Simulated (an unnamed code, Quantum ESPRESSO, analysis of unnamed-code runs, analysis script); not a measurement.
# Where H_i puts its levels in SiC (F-43m) (Quantum ESPRESSO)

Aim: transition levels and formation energies of H_i in SiC (F-43m), from a cell of 54 host atoms with 1 H put in.

Program: Quantum ESPRESSO 7.5. Level of theory: Quantum ESPRESSO plane-wave DFT, PBEsol, GBRV 1.5 PBEsol potentials. Results are calculated unless marked as measured.

### 1. The structure

The cell holds 55 atoms: 27 Si, 27 C and 1 H. Its edges and angles: a = 9.241 Å, b = 9.241 Å, c = 9.241 Å, α = 60.0°, β = 60.0°, γ = 60.0°. It derives from SiC (space group F-43m). Nearest the centre at fractional (0.465, 0.465, 0.271): H55 at 0.00 Å, C28 at 1.10 Å, Si33 at 1.84 Å, Si45 at 1.84 Å, Si27 at 1.84 Å, C44 at 2.27 Å, C32 at 2.27 Å, C26 at 2.27 Å.

As a file:

```
CELL_PARAMETERS angstrom
0.00000 6.53417 6.53417
6.53417 0.00000 6.53417
6.53417 6.53417 0.00000
ATOMIC_POSITIONS crystal
Si 0.00000 0.00000 0.00000
C 0.08333 0.08333 0.08333
Si 0.00000 0.00000 0.33333
C 0.08333 0.08333 0.41667
Si 0.00000 0.00000 0.66667
C 0.08333 0.08333 0.75000
Si 0.00000 0.33333 0.00000
C 0.08333 0.41667 0.08333
Si 0.00000 0.33333 0.33333
C 0.08333 0.41667 0.41667
Si 0.00000 0.33333 0.66667
C 0.08333 0.41667 0.75000
Si 0.00000 0.66667 0.00000
C 0.08333 0.75000 0.08333
Si 0.00000 0.66667 0.33333
C 0.08333 0.75000 0.41667
Si 0.00000 0.66667 0.66667
C 0.08333 0.75000 0.75000
Si 0.33333 0.00000 0.00000
C 0.41667 0.08333 0.08333
Si 0.33333 0.00000 0.33333
C 0.41667 0.08333 0.41667
Si 0.33333 0.00000 0.66667
C 0.41667 0.08333 0.75000
Si 0.33333 0.33333 0.00000
C 0.41667 0.41667 0.08333
Si 0.33333 0.33333 0.33333
C 0.41667 0.41667 0.41667
Si 0.33333 0.33333 0.66667
C 0.41667 0.41667 0.75000
Si 0.33333 0.66667 0.00000
C 0.41667 0.75000 0.08333
Si 0.33333 0.66667 0.33333
C 0.41667 0.75000 0.41667
Si 0.33333 0.66667 0.66667
C 0.41667 0.75000 0.75000
Si 0.66667 0.00000 0.00000
C 0.75000 0.08333 0.08333
Si 0.66667 0.00000 0.33333
C 0.75000 0.08333 0.41667
Si 0.66667 0.00000 0.66667
C 0.75000 0.08333 0.75000
Si 0.66667 0.33333 0.00000
C 0.75000 0.41667 0.08333
Si 0.66667 0.33333 0.33333
C 0.75000 0.41667 0.41667
Si 0.66667 0.33333 0.66667
C 0.75000 0.41667 0.75000
Si 0.66667 0.66667 0.00000
C 0.75000 0.75000 0.08333
Si 0.66667 0.66667 0.33333
C 0.75000 0.75000 0.41667
Si 0.66667 0.66667 0.66667
C 0.75000 0.75000 0.75000
H 0.46526 0.46526 0.27090
```

Screening for the image-charge correction: ε∞ = 7.08, ε0 = 10.45, from a response run on this crystal (DFPT, PBEsol, ph.x of Quantum ESPRESSO) at that run's own cell.

The cell's shortest repeat is 9.2 Å.

### 2. Quantum ESPRESSO: the charge states

Each charge needs its own total energy at its own relaxed structure. Quantum ESPRESSO starts from the structures that the unnamed code relaxed in the same cell. A uniform background keeps charged cells neutral.

Method: Quantum ESPRESSO plane-wave DFT, PBEsol, GBRV 1.5 PBEsol potentials. One state in full; the table below says how the others differ.

File pw.in:

```
&CONTROL
  calculation = 'relax'
  prefix = 'pwscf'
  outdir = './tmp'
  pseudo_dir = './pseudo'
  tprnfor = .true.
  disk_io = 'low'
  nstep = 70
  forc_conv_thr = 0.00078
  etot_conv_thr = 0.0001
/
&SYSTEM
  ibrav = 0
  nat = 55
  ntyp = 3
  ecutwfc = 40
  ecutrho = 324
  nbnd = 113
  occupations = 'fixed'
  tot_charge = -1
  nosym = .true.
/
&ELECTRONS
  conv_thr = 6d-08
  electron_maxstep = 100
  mixing_beta = 0.5
/
&IONS
  ion_dynamics = 'bfgs'
/
ATOMIC_SPECIES
Si    28.0850 si_pbesol_v1.uspp.F.UPF
C     12.0110 c_pbesol_v1.2.uspp.F.UPF
H      1.0080 h_pbesol_v1.4.uspp.F.UPF
CELL_PARAMETERS angstrom
   0.0000000000    6.5341696746    6.5341696746
   6.5341696746    0.0000000000    6.5341696746
   6.5341696746    6.5341696746    0.0000000000
ATOMIC_POSITIONS crystal
Si    -0.0026576195   -0.0023866187    0.0013667191
C      0.0809647365    0.0812368166    0.0845240132
[... 23 atom lines left out ...]
C      0.4146727756    0.4149418682    0.0846761918
Si     0.3304517964    0.3307197712    0.3352358852
C      0.4112267593    0.4114880345    0.4214650732
Si     0.3301127265    0.3303782547    0.6679131383
[... 1 atom line left out ...]
Si     0.3304433529    0.6655146182    0.0004448516
C      0.4112069707    0.7517463572    0.0812071240
Si     0.3394992560    0.6616833457    0.3314280822
[... 9 atom lines left out ...]
Si     0.6652429788    0.3307131076    0.0004486791
C      0.7514722390    0.4114752898    0.0812185987
Si     0.6614265976    0.3397409155    0.3314358893
[... 3 atom lines left out ...]
Si     0.6614293040    0.6616967405    0.0094921840
[... 5 atom lines left out ...]
H      0.5807869264    0.5810514940    0.2508047578
K_POINTS crystal
1
0.25 0.25 0.25 1.0
```

File pp_potential.in:

```
&INPUTPP
  prefix = 'pwscf'
  outdir = './tmp'
  filplot = 'potential.dat'
  plot_num = 11
/
&PLOT
  nfile = 1
  filepp(1) = 'potential.dat'
  iflag = 3
  output_format = 6
  fileout = 'potential.cube'
/
```

Started as:

```
$ OMP_NUM_THREADS=1 mpirun -n 4 pw.x -in pw.in > pw.out
$ OMP_NUM_THREADS=1 mpirun -n 4 pp.x -in pp_potential.in > pp_potential.out
```

The program printed:

```text
[shortened: banners, details of potentials and solvers, and blank lines are left out]
     bravais-lattice index     =            0
     lattice parameter (alat)  =      17.4624  a.u.
     unit-cell volume          =    3765.2847 (a.u.)^3
     number of atoms/cell      =           55
     number of atomic types    =            3
     number of electrons       =       218.00
     number of Kohn-Sham states=          113
     kinetic-energy cutoff     =      40.0000  Ry
     charge density cutoff     =     324.0000  Ry
     scf convergence threshold =      6.0E-08
     mixing beta               =       0.5000
     number of iterations used =            8  plain     mixing
     energy convergence thresh.=      1.0E-04
     force convergence thresh. =      7.8E-04
     Exchange-correlation= SLA  PW   PSX  PSC
                           (   1   4  10   8   0   0   0)
     nstep                     =           70
     crystal axes: (cart. coord. in units of alat)
               a(1) = (   0.000000   0.707107   0.707107 )
               a(2) = (   0.707107   0.000000   0.707107 )
               a(3) = (   0.707107   0.707107   0.000000 )
     PseudoPot. # 1 for Si read from file:
     si_pbesol_v1.uspp.F.UPF
     Pseudo is Ultrasoft + core correction, Zval =  4.0
[...]
PseudoPot. # 2 for C  read from file:
     c_pbesol_v1.2.uspp.F.UPF
     Pseudo is Ultrasoft + core correction, Zval =  4.0
     PseudoPot. # 3 for H  read from file:
     h_pbesol_v1.4.uspp.F.UPF
     Pseudo is Ultrasoft, Zval =  1.0
     atomic species   valence    mass     pseudopotential
     Si                4.00    28.08500     Si( 1.00)
     C                 4.00    12.01100     C ( 1.00)
     H                 1.00     1.00800     H ( 1.00)
     No symmetry found
     site n.     atom                  positions (alat units)
         1        Si     tau(   1) = (  -0.0007212  -0.0009128  -0.0035668  )
[...]
number of k points=     1
                       cart. coord. in units 2pi/alat
        k(    1) = (   0.1767767   0.1767767   0.1767767), wk =   2.0000000
     Dense  grid:   370911 G-vectors     FFT dimensions: ( 108, 108, 108)
     Smooth grid:   128421 G-vectors     FFT dimensions: (  72,  72,  72)
     starting charge     216.9814, renormalised to     218.0000
     Self-consistent Calculation
     iteration #  1     ecut=    40.00 Ry     beta= 0.50
     total energy              =    -566.05994395 Ry
     estimated scf accuracy    <      11.48311806 Ry
     iteration #  2     ecut=    40.00 Ry     beta= 0.50
[...]
total energy              =    -568.74980345 Ry
     estimated scf accuracy    <       0.00000125 Ry
     iteration # 11     ecut=    40.00 Ry     beta= 0.50
[...]
k = 0.1768 0.1768 0.1768 ( 16124 PWs)   bands (ev):
    -5.8756  -4.8124  -4.1818  -4.0932  -4.0932  -3.8058  -3.7264  -3.7263
[...]
highest occupied, lowest unoccupied level (ev):     9.4330   11.7995
!    total energy              =    -568.74980379 Ry
     estimated scf accuracy    <       0.00000002 Ry
[...]
convergence has been achieved in  11 iterations
     Forces acting on atoms (cartesian axes, Ry/au):
     atom    1 type  1   force =    -0.00000017    0.00000856   -0.00003482
[...]
Total force =     0.000952     Total SCF correction =     0.000315
[...]
bfgs converged in   1 scf cycles and   0 bfgs steps
[...]
End of BFGS Geometry Optimization
     Final energy             =    -568.7498037898 Ry
[...]
ATOMIC_POSITIONS (crystal)
Si              -0.0026576195       -0.0023866187        0.0013667191
[...]
JOB DONE.
```

Elapsed: 39 s, on 4 MPI ranks of Intel Xeon Platinum 8488C (Sapphire Rapids), shared host; peak memory 1.8 GiB; 2.6 min of CPU time.

The runs, on 4 MPI ranks of Intel Xeon Platinum 8488C (Sapphire Rapids), shared host:

```
charge  moment held (μB)                      k-points   occupations    outcome  force calls  largest force component (eV/Å)     time
    −1           no spin        one point at (¼, ¼, ¼)         fixed  converged            1                          0.0079     39 s
    −1           no spin  2×2×2 shifted by half a step         fixed  converged            1                            0.19  1.7 min
    +1           no spin        one point at (¼, ¼, ¼)  0.01 eV wide  converged            2                           0.015     53 s
    +1           no spin  2×2×2 shifted by half a step  0.01 eV wide  converged            1                            0.25     99 s
     0                 1        one point at (¼, ¼, ¼)  0.01 eV wide  converged            1                          0.0034     65 s
     0                 1  2×2×2 shifted by half a step  0.01 eV wide  converged            1                            0.15  3.2 min
```

### 3. Corrections and levels

A charged cell interacts with its periodic copies and the background. The energy of a point charge, screened by the host's static dielectric constant, removes the leading part. The potential at far atoms (Gaussian weight of 0.7 Å), less the host's and less the model's, gives a shift, which enters times the charge.

The host is the defect-free supercell at the same k-points; band edges come from the unit cell, dense mesh. Chemical potentials: C (diamond), H (H2 molecule) and Si (diamond), in the same program.

Quantum ESPRESSO, by state, in eV:

```
charge  moment (μB)  energy over the host, electrons at the valence top  point-charge term  shift at far sites  its spread  correction
    −1            0                                             -12.606              0.242               0.086       0.084       0.155
    +1            0                                             -14.937              0.242              -0.003       0.036       0.239
     0            1                                             -13.011              0.000               0.023       0.011       0.000
```

Potentials at atomic sites for charge −1, some of the atoms:

```
atom  distance from the model charge, at the starting site (Å)  potential less the host's (eV)  point-charge model (eV)
 C28                                                     1.138                          -0.049                    0.735
Si27                                                     1.876                          -0.020                    0.269
 C32                                                     2.290                          -0.047                    0.146
Si31                                                     2.721                          -0.020                    0.060
 C16                                                     3.265                           0.268                   -0.006
 C22                                                     3.294                          -0.026                   -0.009
Si39                                                     3.610                           0.064                   -0.033
 C14                                                     3.837                          -0.026                   -0.053
 C24                                                     4.041                          -0.029                   -0.053
Si19                                                     4.090                          -0.020                   -0.059
Si35                                                     4.280                          -0.022                   -0.069
Si17                                                     4.297                           0.057                   -0.069
Si23                                                     4.314                          -0.065                   -0.070
 Si9                                                     4.708                          -0.022                   -0.068
  C8                                                     4.888                           0.040                   -0.074
 C42                                                     5.068                          -0.039                   -0.098
Si13                                                     5.104                          -0.022                   -0.088
 C52                                                     5.394                           0.301                   -0.083
```

Levels between the charges obtained, the lowest state of each, in eV from the valence top:

```
 level  corrected  uncorrected
(+1/0)      1.687        1.926
(0/−1)      0.560        0.405
```

Limit set by the element alone; other compounds of these elements are not counted. Chemical potentials from the elements' reference states: C 0.00 eV, Si -0.55 eV, H 0.00 eV. Formation energies (C-rich), with the Fermi level at the valence top and at the conduction bottom (gap 1.24 eV):

```
charge  at valence top (eV)  at conduction bottom (eV)  correction included (eV)
    +1                 0.89                       2.14                      0.24
     0                 2.58                       2.58                      0.00
    −1                 3.14                       1.90                      0.16
```

```tsv
Fermi level (eV)	lowest formation energy (eV)
0.00	0.89
0.11	1.01
0.23	1.12
0.34	1.23
0.45	1.34
0.56	1.46
0.68	1.57
0.79	1.68
0.90	1.80
1.02	1.91
1.13	2.01
1.24	1.90
```

Limit set by the element alone; other compounds of these elements are not counted. Chemical potentials from the elements' reference states: Si 0.00 eV, C -0.55 eV, H 0.00 eV. Formation energies (Si-rich), with the Fermi level at the valence top and at the conduction bottom (gap 1.24 eV):

```
charge  at valence top (eV)  at conduction bottom (eV)  correction included (eV)
    +1                 0.89                       2.14                      0.24
     0                 2.58                       2.58                      0.00
    −1                 3.14                       1.90                      0.16
```

Fermi level (eV), lowest formation energy (eV) and a bar from the least value:
```
     0.00       0.89 
     0.11       1.01 ###
     0.23       1.12 ######
     0.34       1.23 #########
     0.45       1.34 ############
     0.56       1.46 ###############
     0.68       1.57 ##################
     0.79       1.68 #####################
     0.90       1.80 ########################
     1.02       1.91 ###########################
     1.13       2.01 ##############################
     1.24       1.90 ###########################
```

### 4. Summary of results

- gap of the host: 1.24 eV
- formation energy at charge plus 1, Fermi level at the valence top, the exchanged atoms from their elements: 0.89 eV

In words: With Quantum ESPRESSO, H_i has (+1/−1) at 1.12 eV from the valence top, in doubt (see the remarks), in a gap of 1.24 eV (charges −1 to +1 were run). The largest correction, 0.239 eV at charge +1, is 0.242 eV from the point charge and -0.003 eV from the shift. Of the steps between neighbouring charges, (+1/0) (1.69 eV) lies outside the gap. Where such a step puts a carrier into a host band, it costs more at these k-points than at the band edge (no band-filling term is applied), and its value means little; where the carrier stays bound, the too small gap or a large relaxation puts the step outside. The step into charge 0 lies higher than the step out of it, so by these energies that charge is never the lowest (negative-U order). (+1/−1) lies within 0.15 eV of a band edge, inside the error of the method. The largest move off an ideal site is 1.7 Å at charge +1 and 1.8 Å at 0; each charge was relaxed from one start, so a lower structure may have been missed. The added atom ends up to 1.8 Å from its starting site, where the model charge stands; other sites weren't tried, so a charge may sit in a place that isn't its lowest. At the relaxations' single k-point the defect-free supercell missed the unit cell's energy by 0.12 eV an atom, so the energies were taken again on a 2×2×2 mesh, where forces reach 0.25 eV/Å: the structures are not quite minima there. The foreign element is taken from its own standard phase; compounds that it forms with the host's elements would lower its chemical potential, for oxides and fluorides by several eV, and raise these energies as much. The elemental reference is the H2 molecule, taken at 0 K, with no correction of the binding and no zero-point energy. What this leaves open: PBEsol makes the gap too small and tends to spread out bound carriers; force components of up to 0.25 eV/Å remain in a run at the final settings.

[Logs are printed without paths, hosts, clocks, repeated set-up lines and the standing remarks that a program may print on its own settings, such as how far it seeks lower states.]

[Hosts, paths, dates, database ids (printed as entryN), source tags and the programs' standing remarks are cut or masked in the printed files.]

[Where a table of states has a column of steps, it counts the stored structures, which are thinned; the runs took as many ionic steps or more.]

[For some hosts the program warned that the k-mesh of the response run may be too coarse for force constants and the static dielectric constant; such warnings are not shown here.]
